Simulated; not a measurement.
## CdH2SO (model structure): second-harmonic generation and kin

How strongly does CdH2SO (model structure) double the frequency of light? The structure is a model built here, which may or may not match a known phase.

Program: an electronic-structure code. Level of theory: DFT, PBE, plane-wave PAW, default files, scalar-relativistic, independent-particle optical response without local fields. Results are calculated unless marked as measured.

## 1. The structure

The cell holds 5 atoms: 1 Cd, 1 S, 1 O and 2 H. Its edges and angles: a = 3.881 Å, b = 3.881 Å, c = 33.006 Å, α = 90.0°, β = 90.0°, γ = 120.0°. The O of the upper face replaced by S in a single layer of CdH2O2. Vacuum lies along c. The height across the vacuum is the one that the program set for its solve, not the one typed.

## 2. Relaxation

Spectra hang on bond lengths, so the cell is first brought to its minimum.

This step: DFT, PBE, plane-wave PAW, default files, scalar-relativistic, relaxation.

The input, input.yaml:

```yaml
crystal:
  lattice:
    - [3.88059981, 0.0, 0.0]
    - [-1.9402999, 3.36069802, 0.0]
    - [0.0, 0.0, 20.16976015]
  atoms:
    - { symbol: Cd, position: [0.33333333, 0.66666667, 0.5] }
    - { symbol: S, position: [0.0, 0.0, 0.56114356] }
    - { symbol: O, position: [0.66666667, 0.33333333, 0.43885644] }
    - { symbol: H, position: [0.0, 0.0, 0.61410086] }
    - { symbol: H, position: [0.66666667, 0.33333333, 0.38589914] }
  periodic: [true, true, false]
kpoints:
  mp_grid: { grid: [8, 8, 1] }
scf:
  occupations: { method: fermi_dirac, width: 0.05 }
hamiltonian:
  xc: pbe
  pseudopotentials: { kind: paw }
output:
  forces: true
  stress: true
relax:
  f_tol: 0.02
  max_steps: 50
  cell: {}
```

Command:

```bash
$ dft run input.yaml --threads 4 --pin off --max-ram 8192MiB --backend cpu --events-out ev --progress --plain --runs-dir out
```

Numbers of over 12 decimals in the logs are rounded to 6 here.

Output:

```text
[...]
cell:  # Å, volume = 440.3219 Å³
    - [3.924880, -2.919690914590364e-9, 0]
    - [-1.962440, 3.399046, 0]
    - [0, 0, 33.005548]
  atoms:
    - { symbol: Cd, position: [0.333333, 0.666667, 0.299849] }
    - { symbol: S, position: [-5.921189473628625e-17, -3.592045902024541e-17, 0.339463] }
    - { symbol: O, position: [0.666667, 0.333333, 0.268765] }
    - { symbol: H, position: [-5.921189473628622e-17, -3.860871976443572e-17, 0.380366] }
    - { symbol: H, position: [0.666667, 0.333333, 0.239312] }
[key lines of the parts left out:]
SCF converged after 8 iterations
Free energy (F): -9756.067614 eV
Fermi energy:    -3.447072 eV
P = ½ c Tr σ = 0.0419 N/m
```

Elapsed: 14 s, on 4 threads of Intel Xeon Platinum 8488C (Sapphire Rapids), shared host; peak memory 0.78 GiB.

With the open boundary the program solves in a cell lengthened to 33.0 Å along the normal; volumes below are of that cell.

Relaxation path:

| step | energy less that of the first step (eV) | largest force component (eV/Å) | volume (Å³) |
| --- | --- | --- | --- |
| 1 | 0.0000 | 15.3948 | 430.44 |
| 2 | -1.6065 | 5.1591 | 433.06 |
| 3 | -1.8948 | 2.1847 | 428.18 |
| 4 | -1.9709 | 0.2022 | 434.18 |
| 5 | -1.9744 | 0.0490 | 437.42 |
| 6 | -1.9743 | 0.0345 | 439.36 |
| 7 | -1.9741 | 0.0117 | 440.32 |
| 8* | -1.9775 | 0.0117 | 440.32 |

Relaxation steps marked * repeat the geometry before them on a plane-wave basis chosen anew for their cell, so energy and pressure can jump there.

The run keeps the 6 symmetry operations that it works with, so distortions that break them were not tested.

| cell as run | before | after | change |
| --- | --- | --- | --- |
| a (Å) | 3.881 | 3.925 | +1.1 % |
| b (Å) | 3.881 | 3.925 | +1.1 % |

The atoms that moved most (Å, along periodic axes as changes of fractional coordinates times the final cell, across vacuum about the mean position):

| atom | dx | dy | dz | length |
| --- | --- | --- | --- | --- |
| Cd1 | 0.000 | 0.000 | -0.188 | 0.188 |
| H4 | 0.000 | 0.000 | 0.168 | 0.168 |
| H5 | 0.000 | 0.000 | 0.115 | 0.115 |
| S2 | 0.000 | 0.000 | -0.114 | 0.114 |
| O3 | 0.000 | 0.000 | 0.019 | 0.019 |

Final coordinates:

```xyz
5
Lattice="3.9249 0.0000 0.0000 -1.9624 3.3990 0.0000 0.0000 0.0000 33.0055" Properties=species:S:1:pos:R:3
Cd    0.0000    2.2660    9.8967
S     0.0000    0.0000   11.2042
O     1.9624    1.1330    8.8707
H     0.0000    0.0000   12.5542
H     1.9624    1.1330    7.8986
```

The relaxation ends with a largest force component of 0.012 eV/Å.

## 3. Ground state and bands

First the ground state: is it a metal or has it a gap?

This step: DFT, PBE, plane-wave PAW, default files, scalar-relativistic, ground state.

The input, input.yaml:

```yaml
crystal:
  lattice:
    - [3.9248797561, -2.9e-09, 0.0]
    - [-1.9624398755, 3.3990455771, 0.0]
    - [0.0, 0.0, 33.0055479164]
  atoms:
    - { symbol: Cd, position: [0.3333333333, 0.6666666667, 0.2998494674] }
    - { symbol: S, position: [0.0, 0.0, 0.3394626511] }
    - { symbol: O, position: [0.6666666667, 0.3333333333, 0.268765201] }
    - { symbol: H, position: [0.0, 0.0, 0.3803656861] }
    - { symbol: H, position: [0.6666666667, 0.3333333333, 0.2393122827] }
  periodic: [true, true, false]
kpoints:
  mp_grid: { grid: [8, 8, 1] }
  band_path:
    path:
      - [0.0, 0.0, 0.0]
      - [0.5, 0.0, 0.0]
      - [0.33333333, 0.33333333, 0.0]
      - [0.0, 0.0, 0.0]
    npoints: 20
scf:
  occupations: { method: fermi_dirac, width: 0.05 }
  n_extra_bands: 9
hamiltonian:
  xc: pbe
  pseudopotentials: { kind: paw }
output:
  forces: true
  stress: true
  populations: true
  write_bands: true
  write_density: true
  write_potential: true
  elf: true
  volumetric_format: npy
```

Output:

```text
[...]
Crystal: 5 atoms, lattice volume = 440.322 Å³
Basis set: ecut = 420 eV, 8715 PW (Γ), exchange–correlation on 54×54×450 points (8 copies of the dense FFT grid, shifted against one another)
Bands: 26, of which v1, the nominal top of the filled ones, is band 17 counted from 1 (16 counted from 0)
[...]
k-points: 10 of 64 (time reversal used)
[...]
SCF 1 converged in 9 iterations: F = -9756.067614 eV  dr2 = 1.01e-8
[...]
SCF converged after 9 iterations
Free energy (F): -9756.067614 eV
[...]
Fermi energy:    -3.446981 eV
[...]
```

The job ended after 8.4 s (4 threads; peak memory 0.96 GiB).

Read-outs, printed or worked out from the files:

- free energy: -9756.0676 eV
- Fermi energy: -3.447 eV
- gap by band count: 1.531 eV
- electrons: 34
- symmetry operations: 6
- gap on the path: 1.531 eV
- least direct gap on the path: 1.531 eV

There is a gap, 1.53 eV on the path. The cell is left with forces up to 0.01 eV/Å after its relaxation.

## 4. Spectrum

The spectrum is a sum over vertical transitions between filled and empty bands at the fixed density, so many empty bands are needed.

This step: DFT, PBE, plane-wave PAW, default files, scalar-relativistic, independent-particle optical response without local fields.

input.yaml, the sections that differ from step 3:

```yaml
kpoints:
  mp_grid: { grid: [8, 8, 1] }
scf:
  occupations: { method: fixed }
output:
  optics:
    e_range: [0, 15]
    de: 0.05
    sigma: 0.1
    nscf_kmesh: { grid: [12, 12, 1] }
    bands: { spectra_wanted_up_to: 15 }
# crystal, hamiltonian: as in step 3
```

Output:

```text
[...]
Crystal: 5 atoms, lattice volume = 440.322 Å³
Basis set: ecut = 420 eV, 8715 PW (Γ)
Bands: 22, of which v1, the nominal top of the filled ones, is band 17 counted from 1 (16 counted from 0)
Symmetry: 6 space group operations
[...]
k-points: 10 of 64 (time reversal used)
[...]
SCF iter   1: F=—  HF=-9756.076093 eV  |F-HF|=—  |Δ(HF+E_count)|=         —  Δρ=1.20e-3  dr2=4.13e-2  ethr=1.77e-3  ⟨swp⟩=6.4  Hψ=1053  notcnv=0  defer=29
[...]
SCF iter  12: F=-9756.067914 eV  HF=-9756.067914 eV  |F-HF|=4.18e-11  |Δ(HF+E_count)|=  5.82e-11  Δρ=2.23e-8  dr2=6.73e-12  ethr=1.00e-12  ⟨swp⟩=19.2  Hψ=1197  notcnv=0
SCF 1 converged in 12 iterations: F = -9756.067914 eV  dr2 = 6.73e-12
[...]
NSCF: frozen V_eff on 19 k-points
[...]
output.optics: what the bands over the 95 summed would add to eps1, eps2 and the energy-loss function is held between a lower and an upper bound (6 Lanczos steps). eps1, eps2 and their loss function (loss_summed_bands) are given on every row as the summed bands alone make them. Along an axis, on a row where the two bounds hold the loss function to about 1 % of the greater of itself and 0.5 % of |1/eps|, its cell (loss_completed) is given, with the completed eps1 and eps2 that it is formed of (a cell that is left empty reads nan in the table and null in the record). The two bounds hold it so along every axis on all 301 rows up to 15.000 eV. [rest of the remark cut]
SCF converged after 12 iterations
Free energy (F): -9756.067914 eV
[...]
Internal energy: -9756.067914 eV  (E = F + TS)
E sigma→0 (E₀):  -9756.067914 eV
Fermi energy:    -4.249708 eV
[...]
--- Band table (eV; the first three rows and the last of 10) ---
  k-point 0: bands = [... 13 lower, -5.7800, -5.7800, -4.2497, -4.2497, -2.7185, -0.8334 (-0.8337°), -0.2527, 0.0904, ... 1 higher]
  k-point 1: bands = [... 13 lower, -6.1112, -5.8677, -4.7401, -4.3043, -2.3081, -0.6242 (-0.6245°), -0.0548, 0.2646, ... 1 higher]
  k-point 2: bands = [... 13 lower, -6.7644, -6.0990, -5.6043, -4.4031, -1.4640 (-1.4640°), -0.1182 (-0.1183°), 0.3522 (0.3466°?), 0.7304, ... 1 higher]
  k-point 9: bands = [... 13 lower, -7.9662, -6.2971, -6.0526, -5.4391, 0.1854, 0.8804, 1.7045 (1.7046°), 2.4090, ... 1 higher]
  ° read free of the cell's end (the report's vacuum.weakly_bound_levels)
  °? not known for the slab's own: over its row's bound_up_to_ev there, or no deeper under its free states than its continued_xc_part_ev in size
```

Elapsed: 38 s, on 4 threads; peak memory 1.6 GiB.

Read-outs, printed or worked out from the files:

| Item | Value |
| --- | --- |
| static polarisability along x | 1.518 Å |
| onset (0.5 % absorbance, or the direct gap if higher) | 2.976 eV |
| strongest absorbance peak | 6.041 eV |
| peak absorbance | 10.84 % |
| least direct gap on the mesh | 1.531 eV |
| bands summed | 95 |
| spectra valid up to | 19.85 eV |
| program's estimate of the k-sum error in Im epsilon | 0.11 % |
| electrons in the f-sum | 13.55 |

The absorbance of the free sheet, E ∥ x or y has structure finer than the step of the table below, so its rows give means over 0.5 eV, whole bins alone (the curve runs from 0 to 15 eV). Peaks (eV: height): 6.05: 10.8, 7.90: 7.79, 8.45: 9.64, 11.05: 6.87, 12.05: 6.64, 13.55: 6.22.

The absorbance of the free sheet, E ∥ x or y by photon energy; means over each step:

| photon energy (eV) | absorbance of the free sheet, E ∥ x or y (%) |
| --- | --- |
| 1.0 | 0 |
| 1.5 | 0.140 |
| 2.0 | 0.259 |
| 2.5 | 0.252 |
| 3.0 | 0.929 |
| 3.5 | 2.11 |
| 4.0 | 2.01 |
| 4.5 | 2.72 |
| 5.0 | 5.99 |
| 5.5 | 6.08 |
| 6.0 | 9.10 |
| 6.5 | 7.39 |
| 7.0 | 6.49 |
| 7.5 | 5.78 |
| 8.0 | 6.71 |
| 8.5 | 8.88 |
| 9.0 | 7.71 |
| 9.5 | 6.54 |
| 10.0 | 4.67 |
| 10.5 | 5.50 |
| 11.0 | 6.33 |
| 11.5 | 5.22 |
| 12.0 | 5.75 |
| 12.5 | 4.86 |
| 13.0 | 4.73 |
| 13.5 | 5.49 |
| 14.0 | 3.75 |
| 14.5 | 4.43 |

## 5. Second-order susceptibility

The static χ(2) follows from first-order wave functions by the 2n+1 theorem, local fields included.

This step: DFT, PBE, plane-wave PAW, default files, scalar-relativistic, static second-order response by perturbation theory.

input.yaml, as its differences from that of step 4:

```diff
@@ -19,8 +19,3 @@
   pseudopotentials: { kind: paw }
-output:
-  optics:
-    e_range: [0, 15]
-    de: 0.05
-    sigma: 0.1
-    nscf_kmesh: { grid: [12, 12, 1] }
-    bands: { spectra_wanted_up_to: 15 }
+dielectric:
+  raman: true
```

Output:

```text
[...]
Crystal: 5 atoms, lattice volume = 440.322 Å³
Basis set: ecut = 420 eV, 8715 PW (Γ), exchange–correlation on 54×54×450 points (8 copies of the dense FFT grid, shifted against one another)
Bands: 22, of which v1, the nominal top of the filled ones, is band 17 counted from 1 (16 counted from 0)
[...]
k-points: 21 of 64 (irreducible under 2 space group operations, time reversal used)
[...]
SCF 1 converged in 10 iterations: F = -9756.067614 eV  dr2 = 7.71e-11
[...]
DFPT response loops at Γ: preconditioner auto → none (the input reference at scf.mixing.eps_inf says where Resta's filter doesn't serve); β = 0.50; Broyden in place of MSR1
[...]
Bands: 18, of which v1, the nominal top of the filled ones, is band 17 counted from 1 (16 counted from 0)
k-points: 20 of 64 (irreducible under 2 space group operations, time reversal used)
[...]
SCF 1 converged in 7 iterations: F = -9756.062997 eV  dr2 = 7.94e-12
[...]
SCF converged after 10 iterations
Free energy (F): -9756.067614 eV
[...]
Fermi energy:    -4.249748 eV
[...]
ε∞ (high-frequency dielectric tensor):
[...]
α∞ (the layer's polarisability for a field applied outside it; Å, Gaussian; ε∞ is over the cell's 33.006 Å):
[...]
solved inside a basis spanned on kpoints, on 8×8×1 k-points: ε∞ is read to err by 4.1e-3, Z* by 2.2e-2 e (field_mesh: kpoints solves on kpoints); Z* is corrected for what the basis lacks
[...]
```

Elapsed: 2.3 min, on 4 threads; peak memory 1.9 GiB.

Read-outs, printed or worked out from the files:

- largest chi(2) component at low energy: 11.45 nm pm/V

Static second-order susceptibility; symmetry ties some of these components together, cell value times cell height. Chi2, by row:

| component | χ(2) (nm·pm/V) |
| --- | --- |
| xxy | -11.45 |
| xxz | 2.4 |
| yyy | 11.45 |
| yyz | 2.4 |
| zzz | 0.13 |

## 6. Summary of results

- gap on the path: 1.53 eV
- least direct gap on the path: 1.53 eV
- static polarisability along x: 1.52 Å
- onset (0.5 % absorbance, or the direct gap if higher): 2.98 eV
- strongest absorbance peak: 6.04 eV
- peak absorbance: 10.8 %
- largest chi(2) component at low energy (second-order susceptibility): 11.5 nm pm/V

The largest component at low energy is 11.5 nm pm/V. In the base spectrum excitons and phonon-assisted transitions are missing, and so are local fields; PBE gaps are as a rule too small, which pulls the onset down and the polarisability up. In the base run ε includes the program's bounded estimate of what the bands above those summed add. In the base run the cell is 33.0 Å high, and the in-plane polarisability is (ε − 1) times that height over 4π; a run in another cell uses its own height.

[Logs are printed without paths, hosts, clocks, repeated set-up lines and the standing remarks that a program may print on its own settings, such as how far it seeks lower states.]

[Hosts, paths, dates, database ids (printed as entryN), source tags and the programs' standing remarks are cut or masked in the printed files.]
